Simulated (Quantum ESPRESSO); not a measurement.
Computed results, one entry a study.

```
! title: Angle-resolved view of monolayer MgCl2, strain -4 %
! method: DFT, PBEsol, plane waves, ultrasoft GBRV pseudopotentials, scalar-relativistic
! program: Quantum ESPRESSO 7.5
! settings of one run: cutoff 544.2 eV, 8×8×1 k-mesh, fd occupations, smearing width 0.02 eV, gbrv-pbesol-1.5, 20 bands, photon energies (21.2, 150, 1253.6, 1486.7, 9251.7) eV, gaussian fwhm 0.1 eV, lorentzian fwhm at zero 0.2 eV, lorentzian slope 0.05 eV per eV, sample temperature 20 K, light linear, analyser angle 30 deg from the beam (unpolarised) or the polarisation (linear), emission gaussian fwhm 0.8 eV, DOS method Gaussian
! notes: The affinity uses the Kohn–Sham gap, which is too small, so the true affinity is lower and the true ionisation potential usually higher.
! ionisation potential: 8.00 eV
! electron affinity (Kohn–Sham): 2.70 eV
CELL_PARAMETERS angstrom
3.77614 0.00000 0.00000
0.00000 3.77614 0.00000
0.00000 0.00000 17.66194
ATOMIC_POSITIONS crystal
Cl 0.00000 0.50000 0.57847
Mg 0.50000 0.50000 0.50000
Cl 0.50000 0.00000 0.42153
```

Measured cost of this study's runs, whether or not they are used above (MgCl2, 3 atoms, cutoff 544.2 eV), on shared hosts:

| program | run | level | k-mesh | hardware | wall time |
| --- | --- | --- | --- | --- | --- |
| Quantum ESPRESSO's pw.x | relaxation of atoms | PBEsol+D3(BJ) | 6×6×1 | 4 MPI ranks of Intel Xeon at 2.50GHz (Skylake/Cascade Lake) | 3.3 min |
| Quantum ESPRESSO's pw.x | SCF | PBEsol | 8×8×1 | 4 MPI ranks of Intel Xeon at 2.50GHz (Skylake/Cascade Lake) | 56 s |
| Quantum ESPRESSO's pp.x and average.x | post-processing | PBEsol | 8×8×1 | 1 thread of Intel Xeon at 2.50GHz (Skylake/Cascade Lake) | 5.8 s |
| Quantum ESPRESSO's projwfc.x | projections | PBEsol | 8×8×1 | 4 MPI ranks of Intel Xeon at 2.50GHz (Skylake/Cascade Lake) | 2.7 s |
| Quantum ESPRESSO's pw.x | bands at fixed density | PBEsol | – | 4 MPI ranks of Intel Xeon at 2.50GHz (Skylake/Cascade Lake) | 61 s |

Each time is that of one step. Some steps read the files of earlier runs, which need not all be listed here.

[Logs are printed without paths, hosts, clocks, repeated set-up lines and the standing remarks that a program may print on its own settings, such as how far it seeks lower states.]

[Hosts, paths, dates, database ids (printed as entryN), source tags and the programs' standing remarks are cut or masked in the printed files.]

[Maps of the electrostatic potential energy from the unnamed code leave out the sawtooth potential of an applied field or a dipole correction, so their vacuum need not be flat; work functions include it.]
